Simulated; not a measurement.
## AlN (F-43m): Ru_Al, q = 0

One charge state (0) of a substitutional impurity in AlN (F-43m), run in a cell of 54 host atoms with 1 Al taken out and 1 Ru put in.

Program: an electronic-structure code. Level of theory: plane-wave PAW DFT, r2SCAN; relaxation and single points of a defect supercell. Results are calculated unless marked as measured.

### 1. Starting point

The cell holds 54 atoms: 26 Al, 27 N and 1 Ru. Its edges and angles: a = 9.269 Å, b = 9.269 Å, c = 9.269 Å, α = 60.0°, β = 60.0°, γ = 60.0°. It derives from AlN (space group F-43m). Nearest the centre at fractional (0.333, 0.667, 0.667): Ru35 at 0.00 Å, N34 at 1.89 Å, N30 at 1.89 Å, N18 at 1.89 Å, N36 at 1.89 Å, Al23 at 3.09 Å, Al31 at 3.09 Å, Al5 at 3.09 Å.

Coordinates:

```xyz
54
Lattice="0.0000 6.5542 6.5542 6.5542 0.0000 6.5542 6.5542 6.5542 0.0000" Properties=species:S:1:pos:R:3 pbc="T T T"
Al    0.0000    0.0000    0.0000
N     1.0924    1.0924    1.0924
Al    2.1847    2.1847    0.0000
N     3.2771    3.2771    1.0924
Al    4.3695    4.3695    0.0000
N     5.4618    5.4618    1.0924
Al    2.1847    0.0000    2.1847
N     3.2771    1.0924    3.2771
Al    4.3695    2.1847    2.1847
N     5.4618    3.2771    3.2771
Al    6.5542    4.3695    2.1847
N     7.6466    5.4618    3.2771
Al    4.3695    0.0000    4.3695
N     5.4618    1.0924    5.4618
Al    6.5542    2.1847    4.3695
N     7.6466    3.2771    5.4618
Al    8.7389    4.3695    4.3695
N     9.8313    5.4618    5.4618
Al    0.0000    2.1847    2.1847
N     1.0924    3.2771    3.2771
Al    2.1847    4.3695    2.1847
N     3.2771    5.4618    3.2771
Al    4.3695    6.5542    2.1847
N     5.4618    7.6466    3.2771
Al    2.1847    2.1847    4.3695
N     3.2771    3.2771    5.4618
Al    4.3695    4.3695    4.3695
N     5.4618    5.4618    5.4618
Al    6.5542    6.5542    4.3695
N     7.6466    7.6466    5.4618
Al    4.3695    2.1847    6.5542
N     5.4618    3.2771    7.6466
Al    6.5542    4.3695    6.5542
N     7.6466    5.4618    7.6466
Ru    8.7389    6.5542    6.5542
N     9.8313    7.6466    7.6466
Al    0.0000    4.3695    4.3695
N     1.0924    5.4618    5.4618
Al    2.1847    6.5542    4.3695
N     3.2771    7.6466    5.4618
Al    4.3695    8.7389    4.3695
N     5.4618    9.8313    5.4618
Al    2.1847    4.3695    6.5542
N     3.2771    5.4618    7.6466
Al    4.3695    6.5542    6.5542
N     5.4618    7.6466    7.6466
Al    6.5542    8.7389    6.5542
N     7.6466    9.8313    7.6466
Al    4.3695    4.3695    8.7389
N     5.4618    5.4618    9.8313
Al    6.5542    6.5542    8.7389
N     7.6466    7.6466    9.8313
Al    8.7389    8.7389    8.7389
N     9.8313    9.8313    9.8313
```

Known beforehand: the electronic dielectric constant, 4.64, and the static one, 8.51, computed on the host (DFPT, PBEsol, on the r2SCAN cell), and a cell off the functional's own equilibrium shifts the ionic part.

The cell's shortest repeat is 9.3 Å.

The total moment is held at 1 μB.

### 2. Relaxation, r2SCAN

Each atom starts 0.05 Å or so off its site in a random direction: a symmetric start keeps its symmetry, and would miss off-centre moves and Jahn–Teller distortions. Forces are taken at one point at (¼, ¼, ¼). The electron count is odd, so at least one spin is unpaired; this run locks the moment at 1 μB.

Input file q0_M1.relax/input.yaml:

```yaml
crystal:
  lattice:
    - [0.0, 6.55418986, 6.55418986]
    - [6.55418986, 0.0, 6.55418986]
    - [6.55418986, 6.55418986, 0.0]
  atoms:
    - { symbol: Al, position: [0.0, 0.0, 0.0] }
    - { symbol: "N", position: [0.08333333, 0.08333333, 0.08333333] }
    - { symbol: Al, position: [0.0, 0.0, 0.33333333] }
    - { symbol: "N", position: [0.08333333, 0.08333333, 0.41666667] }
    - { symbol: Al, position: [0.0, 0.0, 0.66666667] }
    - { symbol: "N", position: [0.08333333, 0.08333333, 0.75] }
    - { symbol: Al, position: [0.0, 0.33333333, 0.0] }
    - { symbol: "N", position: [0.08333333, 0.41666667, 0.08333333] }
    - { symbol: Al, position: [0.0, 0.33333333, 0.33333333] }
    - { symbol: "N", position: [0.08333333, 0.41666667, 0.41666667] }
    - { symbol: Al, position: [0.0, 0.33333333, 0.66666667] }
    - { symbol: "N", position: [0.08333333, 0.41666667, 0.75] }
    - { symbol: Al, position: [0.0, 0.66666667, 0.0] }
    - { symbol: "N", position: [0.08333333, 0.75, 0.08333333] }
    - { symbol: Al, position: [0.0, 0.66666667, 0.33333333] }
    - { symbol: "N", position: [0.08333333, 0.75, 0.41666667] }
    - { symbol: Al, position: [0.0, 0.66666667, 0.66666667] }
    - { symbol: "N", position: [0.08333333, 0.75, 0.75] }
    - { symbol: Al, position: [0.33333333, 0.0, 0.0] }
    - { symbol: "N", position: [0.41666667, 0.08333333, 0.08333333] }
    - { symbol: Al, position: [0.33333333, 0.0, 0.33333333] }
    - { symbol: "N", position: [0.41666667, 0.08333333, 0.41666667] }
    - { symbol: Al, position: [0.33333333, 0.0, 0.66666667] }
    - { symbol: "N", position: [0.41666667, 0.08333333, 0.75] }
    - { symbol: Al, position: [0.33333333, 0.33333333, 0.0] }
    - { symbol: "N", position: [0.41666667, 0.41666667, 0.08333333] }
    - { symbol: Al, position: [0.33333333, 0.33333333, 0.33333333] }
    - { symbol: "N", position: [0.41666667, 0.41666667, 0.41666667] }
    - { symbol: Al, position: [0.33333333, 0.33333333, 0.66666667] }
    - { symbol: "N", position: [0.41666667, 0.41666667, 0.75] }
    - { symbol: Al, position: [0.33333333, 0.66666667, 0.0] }
    - { symbol: "N", position: [0.41666667, 0.75, 0.08333333] }
    - { symbol: Al, position: [0.33333333, 0.66666667, 0.33333333] }
    - { symbol: "N", position: [0.41666667, 0.75, 0.41666667] }
    - { symbol: Ru, position: [0.33333333, 0.66666667, 0.66666667], spin: 1.0 }
    - { symbol: "N", position: [0.41666667, 0.75, 0.75] }
    - { symbol: Al, position: [0.66666667, 0.0, 0.0] }
    - { symbol: "N", position: [0.75, 0.08333333, 0.08333333] }
    - { symbol: Al, position: [0.66666667, 0.0, 0.33333333] }
    - { symbol: "N", position: [0.75, 0.08333333, 0.41666667] }
    - { symbol: Al, position: [0.66666667, 0.0, 0.66666667] }
    - { symbol: "N", position: [0.75, 0.08333333, 0.75] }
    - { symbol: Al, position: [0.66666667, 0.33333333, 0.0] }
    - { symbol: "N", position: [0.75, 0.41666667, 0.08333333] }
    - { symbol: Al, position: [0.66666667, 0.33333333, 0.33333333] }
    - { symbol: "N", position: [0.75, 0.41666667, 0.41666667] }
    - { symbol: Al, position: [0.66666667, 0.33333333, 0.66666667] }
    - { symbol: "N", position: [0.75, 0.41666667, 0.75] }
    - { symbol: Al, position: [0.66666667, 0.66666667, 0.0] }
    - { symbol: "N", position: [0.75, 0.75, 0.08333333] }
    - { symbol: Al, position: [0.66666667, 0.66666667, 0.33333333] }
    - { symbol: "N", position: [0.75, 0.75, 0.41666667] }
    - { symbol: Al, position: [0.66666667, 0.66666667, 0.66666667] }
    - { symbol: "N", position: [0.75, 0.75, 0.75] }
  host:
    repeats: [3, 3, 3]
    atoms:
      - { symbol: Al, position: [0.0, 0.0, 0.0] }
      - { symbol: "N", position: [0.25, 0.25, 0.25] }
basis:
  ecutwfc: 500
  xc_grid: 2
hamiltonian:
  xc: r2scan
  pseudopotentials: { kind: paw, paw: { folder: soft_1 } }
kpoints:
  mp_grid: { grid: [1, 1, 1], shift: [0.25, 0.25, 0.25] }
magnetization:
  spin_polarized: true
  initial_magnetization: 1
  spin_locking: { lock_magnetization: hard }
scf:
  occupations: { method: fixed }
  max_iter: 100
output:
  forces: true
  charged_corrections:
    epsilon: 4.64
    static_epsilon: 8.51
    defect_position: [0.333333, 0.666667, 0.666667]
relax:
  f_tol: 0.02
  max_steps: 80
  random_displacement: { amplitude: 0.05, seed: 7763 }
checkpoint:
  write: "../q0_M1.relax.run"
  compress: false
  write_wavefunctions: true
  write_every: 100000
```

Run with:

```console
> dft run input.yaml --threads 4 --pin off --max-ram 7536MiB --backend cpu --events-out ev --progress --plain --runs-dir out
```

Numbers of over 12 decimals in the logs are rounded to 6 here.

What it wrote:

```text
[... repeated set-up lines and file paths are left out, and long positions are rounded to six places ...]
Warning: This run holds its total moment fixed (magnetization.spin_locking.lock_magnetization: hard) and mixes its density by anderson or broyden (scf.mixing.algorithm, typed or taken by auto). [...]
Engine: dft, aarch64-unknown-linux-gnu
Pseudopotentials: kind: paw
Pseudopotential: Al, paw, valence charge 3, recommended cutoff 500 eV (meta_gga), soft_1/Al.paw
Pseudopotential: N, paw, valence charge 5, recommended cutoff 500 eV (meta_gga), soft_1/N.paw
Pseudopotential: Ru, paw, valence charge 16, recommended cutoff 500 eV (meta_gga), soft_1/Ru.paw
Functional definition: r2SCAN
  parameter k0 = 0.174
  parameter k1 = 0.065
  parameter a1 = 4.9479
  exchange = r2scan_x(k0 = k0, k1 = k1, a1 = a1)
  correlation = r2scan_c
Crystal: 54 atoms, lattice volume = 563.102 Å³
Basis set: ecut = 500 eV, 14331 PW (Γ), exchange–correlation on 144×144×144 points (8 copies of the dense FFT grid, shifted against one another)
Bands: 169, of which v1, the nominal top of the filled ones, is band 115 counted from 1 (114 counted from 0)
Symmetry: 1 space group operations
k-points: 1
Non-local potential: Al, projectors of the file, l = 0: 2, l = 1: 2, l = 2: 1
Non-local potential: N, projectors of the file, l = 0: 2, l = 1: 2, l = 2: 1
Non-local potential: Ru, projectors of the file, l = 0: 3, l = 1: 2, l = 2: 2, l = 3: 1
PAW form: soft (Blöchl's): semilocal exchange-correlation on the pseudo side does not see the compensation charge
PAW frozen core: Al, regenerated for the run's functional (the file was generated under x = pbe(κ = 0.804, μ = 0.219515), c = pbe(β = 0.066725))
PAW frozen core: N, regenerated for the run's functional (the file was generated under x = pbe(κ = 0.804, μ = 0.219515), c = pbe(β = 0.066725))
PAW frozen core: Ru, regenerated for the run's functional (the file was generated under x = pbe(κ = 0.804, μ = 0.219515), c = pbe(β = 0.066725))
PAW one-centre angular grid: Al, 302 points (default); XC on 160 Gauss nodes
PAW one-centre angular grid: N, 302 points (default); XC on 160 Gauss nodes
PAW one-centre angular grid: Ru, 590 points (default); XC on 160 Gauss nodes
Initial density: superposition of atomic densities (chi_scale 0.1, normalization cell, long waves kept (reshape's long-wave potential 0.02 eV rms))
Starting moments: Σ|m| = 1 μB on 1 of 54 sites
Initial wavefunctions: pseudopotential atomic-orbital guess
Functional: x = r2scan, c = r2scan; τ floored in thin density (d = 2e-4 eV/Å³)
SCF iter   1: F=—  HF=-30435.456190 eV  |F-HF|=—  |Δ(HF+E_count)|=         —  Δρ=7.04e-2 (↑7.04e-2 ↓6.88e-2)  dr2=1.32e2  dr2_τ=3.81e0  dr2_m=2.35e-1  M=1.000 μB ∫|m|=1.077 μB  β_m=1.20  ethr=3.10e-3  ⟨swp⟩=4.0  Hψ=1087  notcnv=0  defer=102
preconditioner: auto → Resta (q_TF=auto, 2.348 Å⁻¹)  ε∞=3.4  [insulator: Δε(μ)=0.093 eV  Ē_g=14.943 eV  n_scr=136 (ndim 8)  ℏωp=23.3 eV  f_vac=0.000  ε∞_Penn≈3.4]
spin=Collinear: Resta preconditioning applied to the charge; magnetization (m = ρ↑ − ρ↓) channel mixes plain (no charge-response kernel on spin).
SCF iter   2: F=—  HF=-30410.243913 eV  |F-HF|=—  |Δ(HF+E_count)|=    2.52e1  Δρ=3.59e-2 (↑3.59e-2 ↓3.58e-2)  dr2=3.44e1  dr2_τ=3.58e-1  dr2_m=1.18e-2  M=1.000 μB ∫|m|=1.132 μB  β_m=1.20  ethr=3.10e-3  ⟨swp⟩=3.0  Hψ=594  notcnv=0  defer=105  κ⁻¹=1.0e0(r=1)
SCF iter   3: F=—  HF=-30406.324588 eV  |F-HF|=—  |Δ(HF+E_count)|=    3.92e0  Δρ=1.86e-2 (↑1.85e-2 ↓1.86e-2)  dr2=5.26e0  dr2_τ=5.66e-2  dr2_m=9.91e-3  M=1.000 μB ∫|m|=1.182 μB  β_m=1.20  ethr=3.10e-3  ⟨swp⟩=2.0  Hψ=577  notcnv=0  defer=103  κ⁻¹=8.3e-2(r=2)
SCF iter   4: F=—  HF=-30406.897613 eV  |F-HF|=—  |Δ(HF+E_count)|=   5.73e-1  Δρ=1.21e-2 (↑1.21e-2 ↓1.20e-2)  dr2=1.62e0  dr2_τ=2.37e-2  dr2_m=5.73e-4  M=1.000 μB ∫|m|=1.188 μB  β_m=1.20  ethr=2.30e-3  ⟨swp⟩=3.0  Hψ=449  notcnv=0  defer=105  κ⁻¹=7.2e-3(r=3)
SCF iter   5: F=—  HF=-30407.069106 eV  |F-HF|=—  |Δ(HF+E_count)|=   1.71e-1  Δρ=3.21e-3 (↑3.21e-3 ↓3.21e-3)  dr2=1.23e-1  dr2_τ=3.43e-3  dr2_m=5.99e-4  M=1.000 μB ∫|m|=1.188 μB  β_m=1.20  ethr=7.09e-4  ⟨swp⟩=2.0  Hψ=246  notcnv=0  defer=105  κ⁻¹=1.8e-3(r=4)
SCF iter   6: F=—  HF=-30407.098469 eV  |F-HF|=—  |Δ(HF+E_count)|=   2.94e-2  Δρ=9.69e-4 (↑9.49e-4 ↓9.69e-4)  dr2=9.39e-3  dr2_τ=2.03e-4  dr2_m=1.55e-4  M=1.000 μB ∫|m|=1.179 μB  β_m=1.20  ethr=5.38e-5  ⟨swp⟩=3.0  Hψ=470  notcnv=0  defer=105  κ⁻¹=1.1e-4(r=5)
SCF iter   7: F=—  HF=-30407.100398 eV  |F-HF|=—  |Δ(HF+E_count)|=   1.93e-3  Δρ=6.38e-4 (↑6.38e-4 ↓6.34e-4)  dr2=4.24e-3  dr2_τ=9.04e-5  dr2_m=2.40e-5  M=1.000 μB ∫|m|=1.177 μB  β_m=1.20  ethr=4.10e-6  ⟨swp⟩=2.0  Hψ=343  notcnv=0  defer=105  κ⁻¹=2.4e-5(r=6)
SCF iter   8: F=—  HF=-30407.101868 eV  |F-HF|=—  |Δ(HF+E_count)|=   1.47e-3  Δρ=1.84e-4 (↑1.74e-4 ↓1.84e-4)  dr2=4.67e-4  dr2_τ=6.77e-6  dr2_m=5.65e-6  M=1.000 μB ∫|m|=1.173 μB  β_m=1.20  ethr=1.85e-6  ⟨swp⟩=2.0  Hψ=475  notcnv=0  defer=105  κ⁻¹=3.5e-6(r=7)
SCF iter   9: F=—  HF=-30407.102081 eV  |F-HF|=—  |Δ(HF+E_count)|=   2.13e-4  Δρ=8.28e-5 (↑7.00e-5 ↓8.28e-5)  dr2=7.83e-5  dr2_τ=1.25e-6  dr2_m=2.73e-6  M=1.000 μB ∫|m|=1.173 μB  β_m=1.20  ethr=2.04e-7  ⟨swp⟩=2.0  Hψ=473  notcnv=0  defer=105  κ⁻¹=5.8e-7(r=8)
[...]
relax step   6: F+E_penalty+E_count = -30409.44024001 eV  Δ(F+E_penalty+E_count) = -9.475e-3 eV  max|allowed force component| = 7.644e-2 eV/Å  Δτ_max = 0.0339 Å  (8 SCF iters, dr2 threshold 3.75e-6 eV, accepted)
relax step   7: F+E_penalty+E_count = -30409.44422440 eV  Δ(F+E_penalty+E_count) = -3.984e-3 eV  max|allowed force component| = 4.988e-2 eV/Å  Δτ_max = 0.0320 Å  (8 SCF iters, dr2 threshold 1.10e-6 eV, accepted)
relax step   8: F+E_penalty+E_count = -30409.44160924 eV  Δ(F+E_penalty+E_count) = +2.615e-3 eV  max|allowed force component| = 1.268e-1 eV/Å  Δτ_max = 0.0318 Å  (9 SCF iters, dr2 threshold 4.70e-7 eV, rejected (line search))
relax step   9: F+E_penalty+E_count = -30409.44512835 eV  Δ(F+E_penalty+E_count) = -9.040e-4 eV  max|allowed force component| = 2.365e-2 eV/Å  Δτ_max = 0.0092 Å  (9 SCF iters, accepted)
[...]
relax step  10: F+E_penalty+E_count = -30409.44524637 eV  Δ(F+E_penalty+E_count) = -1.180e-4 eV  max|allowed force component| = 8.386e-3 eV/Å  Δτ_max = 0.0022 Å  (7 SCF iters, accepted)
NSCF: frozen V_eff on 1 k-points
the band table was solved once a step of the walk had ended and its energy, with any forces and stress, was formed, with the checks that follow a solve (1899 applications of the Hamiltonian). They found nothing against the state; [...]
iter 1 solved again at ethr=7.38e-12 eV; its pass at ethr=3.10e-3 eV (dr2=1.69e-8 eV) is discarded
SCF iter   1: F=—  HF=-30409.445246 eV  |F-HF|=—  |Δ(HF+E_count)|=         —  Δρ=1.34e-6 (↑1.27e-6 ↓1.34e-6)  dr2=1.69e-8  dr2_τ=3.12e-10  dr2_m=6.70e-10  M=1.000 μB ∫|m|=1.330 μB  β_m=1.20  ethr=7.38e-12  ⟨swp⟩=1.0  Hψ=944  notcnv=0
SCF iter   2: F=-30409.445246 eV  HF=-30409.445246 eV  |F-HF|=5.85e-9  |Δ(HF+E_count)|=   8.72e-9  Δρ=9.26e-7 (↑9.06e-7 ↓9.26e-7)  dr2=9.37e-9  dr2_τ=1.40e-10  dr2_m=1.35e-10  M=1.000 μB ∫|m|=1.330 μB  ethr=7.38e-12  ⟨swp⟩=3.0  Hψ=804  notcnv=0
SCF 11 converged in 2 iterations: F = -30409.445246 eV  dr2 = 9.37e-9
NSCF: frozen V_eff on 1 k-points
the band table was solved once a step of the walk had ended and its energy, with any forces and stress, was formed, with the checks that follow a solve (1326 applications of the Hamiltonian). They found nothing against the state; [...]
SCF converged after 2 iterations
Stability not checked: this state was not tested for a lower state beside it, because the mixer in use, unlike msr1, does not test its closes by its own steps (another_mixer; see scf.mixing.algorithm and scf.lower_state_search)
Magnetization: 1.0000 μB (115.0000 up, 114.0000 down)
Absolute magnetization: 1.3542 μB (∫|ρ↑−ρ↓|, with the PAW one-centre terms)
Spin contamination: 0.0572 ħ² per cell (⟨S²⟩ above its minimum at these occupations)
Per-site moments (μB) at R_I (Å): [(5.93585398069696e-6, 0.780041), (0.000249291, 0.778894), (0.000309297, 0.776823), [... 51 left out ...]
Free energy (F): -30409.445246 eV
Harris-Foulkes:  -30409.445246 eV  (|F-HF|=5.85e-9)
Internal energy: -30409.445246 eV  (E = F + TS)
E sigma→0 (E₀):  -30409.445246 eV
Fermi energy:    9.444756 (↑ 9.444756, ↓ 8.968395) eV
--- Per-component energies (eV) ---
  E_band       = 81.407318
  E_kinetic    = 4703.845348
  E_local      = -8500.196955  (includes V_loc(G=0)·N_el)
  E_nonlocal   = 1586.280318
  E_hartree    = 3225.882687
  E_xc         = -2725.886278
  E_vxc        = -3386.205540  (∫ρ·V_xc dr)
  E_paw        = -19382.288703  (= ΣΔE_a)
  E_vpaw       = -959.162178  (= ΣTr[D̂ρ^β])
  E_aug_tail   = 0.000492  (compensation charges beyond the density's cutoff)
  E_vtau       = 185.080254  (kinetic-family band-sum trace: ∫τ·v_τ [+ j·A + Jᵃ·Aᵃ] dr)
  E_ewald      = -9314.410142
  E_core_change = -2.672012  (= ΣΔE_core)
  E_smearing   = -0.000000  (= −TS)
  E_closure    = -0.000000  (closes the sum)
  Σ components = -30409.445246   (vs F -30409.445246, Δ=0.00e0)
--- Forces (eV/Å), atoms counted from 1 ---
  atom   1  Al    -0.00178909    -0.00048351     0.00021805
  atom   2  N      0.00058815     0.00075137     0.00047063
  [... 2 atoms left out ...]
  atom   5  Al    -0.00320817     0.00316185    -0.00036590
  [... 7 atoms left out ...]
  atom  13  Al    -0.00741043     0.00151174     0.00291865
  [... 4 atoms left out ...]
  atom  18  N     -0.00503731     0.00325684     0.00180683
  [... 4 atoms left out ...]
  atom  23  Al     0.00187642    -0.00054995    -0.00136028
  [... 6 atoms left out ...]
  atom  30  N      0.00245506    -0.00463701     0.00127860
  atom  31  Al    -0.00112227    -0.00047993    -0.00341259
  [... 2 atoms left out ...]
  atom  34  N     -0.00085294    -0.00194091    -0.00536203
  atom  35  Ru     0.00618335     0.00097499    -0.00834074
  atom  36  N      0.00134801    -0.00108296     0.00185944
  [... 16 atoms left out ...]
  atom  53  Al     0.00102106     0.00108623    -0.00029351
  [... 1 atom left out ...]
  max |Σ_I F_I| component: 1.97e-2 eV/Å
--- Band table (eV) ---
  k-point 0 ↑: bands = ["-65.7709", "-35.3034", "-35.3029", "-34.6573", [... 161 left out ...] "18.3365", "18.3941", "18.3948", "18.8101"]
  k-point 0 ↓: bands = ["-65.2310", "-34.8294", "-34.8283", "-33.9087", [... 161 left out ...] "18.4061", "18.4067", "18.4072", "18.8310"]
--- Relaxed structure (10 steps of the walk, 9 accepted, 0 SCFs on fresh bases) ---
  F+E_penalty+E_count = -30409.44524637 eV   max|allowed force component| = 8.386e-3 eV/Å
  atoms:
    - { symbol: Al, position: [0.001036, -0.000728, 5.897200917548374e-5] }
    - { symbol: N, position: [0.084255, 0.083016, 0.083797] }
    [... 2 atoms left out ...]
    - { symbol: Al, position: [-0.001419, 0.004132, 0.666609] }
    [... 7 atoms left out ...]
    - { symbol: Al, position: [-0.001433, 0.665857, 0.004902] }
    [... 4 atoms left out ...]
    - { symbol: N, position: [0.066452, 0.755397, 0.756145] }
    [... 4 atoms left out ...]
    - { symbol: Al, position: [0.334869, -0.001675, 0.667436] }
    [... 6 atoms left out ...]
    - { symbol: N, position: [0.423537, 0.398343, 0.756147] }
    - { symbol: Al, position: [0.334866, 0.666669, -0.000871] }
    [... 2 atoms left out ...]
    - { symbol: N, position: [0.423549, 0.755390, 0.399118] }
    - { symbol: Ru, position: [0.325564, 0.657430, 0.658149] }
    - { symbol: N, position: [0.422515, 0.754266, 0.755079] }
    [... 16 atoms left out ...]
    - { symbol: Al, position: [0.666552, 0.666643, 0.667431] }
    [... 1 atom left out ...]
```

It took 3.3 min on 4 threads of Arm Neoverse V1, shared host; peak memory 1.9 GiB.

The steps of the relaxation:

```csv
step,energy less that of the first step (eV),largest force component (eV/Å)
1,0.0000,3.2624
2,-1.6732,1.4381
3,-2.0818,1.0388
4,-2.3072,0.3617
5,-2.3286,0.1758
6,-2.3381,0.0764
7,-2.3421,0.0499
8,-2.3395,0.1268
9,-2.3430,0.0237
10,-2.3431,0.0084
```

Relaxation step 8 was tried and not accepted.

The atoms that moved most (Å, from the sites as typed, ahead of the random displacement, the mean shift of all atoms taken out):

```csv
atom,dx,dy,dz,length
Ru35,-0.111,-0.111,-0.111,0.193
N18,0.081,-0.075,-0.075,0.133
N34,-0.075,-0.075,0.081,0.133
N30,-0.075,0.081,-0.075,0.133
N36,0.066,0.067,0.067,0.116
Al5,0.032,-0.014,0.018,0.039
Al13,0.032,0.018,-0.014,0.039
Al25,0.018,0.032,-0.014,0.039
```

The largest force component ends at 0.0084 eV/Å, within the tolerance of 0.02 eV/Å. The energy fell by 2.34 eV, counted from the randomly displaced start.

Neighbours of Ru35 at the end:

```csv
atom,distance (Å)
N34,1.969
N30,1.970
N18,1.970
N36,2.200
Al33,2.948
Al29,2.949
Al17,2.949
Al21,3.129
Al51,3.129
Al47,3.129
Al5,3.129
Al25,3.130
Al13,3.130
```

(Continued in part 2 of 2.)

[Logs are printed without paths, hosts, clocks, repeated set-up lines and the standing remarks that a program may print on its own settings, such as how far it seeks lower states.]

[Hosts, paths, dates, database ids (printed as entryN), source tags and the programs' standing remarks are cut or masked in the printed files.]

[A defect's name tells the site on which it was built; relaxed atoms can leave that site.]

[For some hosts the program warned that the k-mesh of the response run may be too coarse for force constants and the static dielectric constant; such warnings are not shown here.]
